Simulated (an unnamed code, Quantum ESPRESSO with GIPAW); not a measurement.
# C_Q, η_Q and the second-order shift of 87Rb in RbHO

A plane-wave PAW calculation (PBE, the unnamed code) gives this electric field gradient, in 10²¹ V/m² and Cartesian axes, at one Rb site of RbHO (atom 1; RbO6; site symmetry m):

```
     -2.1286        0.0000       -0.4493
      0.0000       -1.1808        0.0000
     -0.4493        0.0000        3.3093
```

87Rb has spin 3/2, Q = 0.1335 barn and |γ|/2π = 13.9814 MHz/T. The cell is the P2_1/m form of a database entry, atoms relaxed, static and at 0 K. 

**Task.** Find C_Q, η_Q and ν_Q, and the shift and width of the central transition under fast MAS at 18.8 T and 20 T.

1. The tensor is symmetric and traceless. Its eigenvalues, ordered by size, are V_xx = -1.1808, V_yy = -2.1655 and V_zz = 3.3462.

2. η_Q = (V_xx − V_yy)/V_zz = 0.294.

3. C_Q = eQV_zz/h. One unit of 10²¹ V/m² with one barn gives 24.18 MHz, so C_Q = 24.18 × 0.1335 × 3.3462 = 10.802 MHz. A spectrum shows its size, not its sign.

4. ν_Q = 3C_Q/[2I(2I−1)] = 5.401 MHz in size, and P_Q = |C_Q|√(1 + η²/3) = 10.956 MHz.

5. The resonances lie at ν0 = 262.85 and 279.63 MHz, so ν_Q/ν0 is 0.021 at most and second order holds. The centre of gravity moves by δ_Q = −(3/40)(P_Q/ν0)² F × 10⁶ ppm, with F = [I(I+1) − 3/4]/[I²(2I−1)²] = 0.3333: -43.4 ppm at 18.8 T and -38.4 ppm at 20 T.

6. Summing the second-order term over orientations gives a full width of 99.5 ppm (26 kHz) and 87.9 ppm (25 kHz). In ppm both fall as 1/B²: (18.8/20)² = 0.884. The spinning rate must pass the static width for this shape to show cleanly.

Cost of the run (unnamed code, SCF and fields at the nuclei, PBE, RbHO, 6 atoms, k-mesh 4×4×3, cutoff 420 eV): 1.7 s of wall time on 2 threads of Arm Neoverse V2, shared host.

[Banner, clock, file and message-heading lines were taken out of the pw.x and gipaw.x logs.]

[Logs are printed without paths, hosts, clocks, repeated set-up lines and the standing remarks that a program may print on its own settings, such as how far it seeks lower states.]

[Hosts, paths, dates, database ids (printed as entryN), source tags and the programs' standing remarks are cut or masked in the printed files.]

[This study's Quantum ESPRESSO runs used a patched development version (8.0dev).]
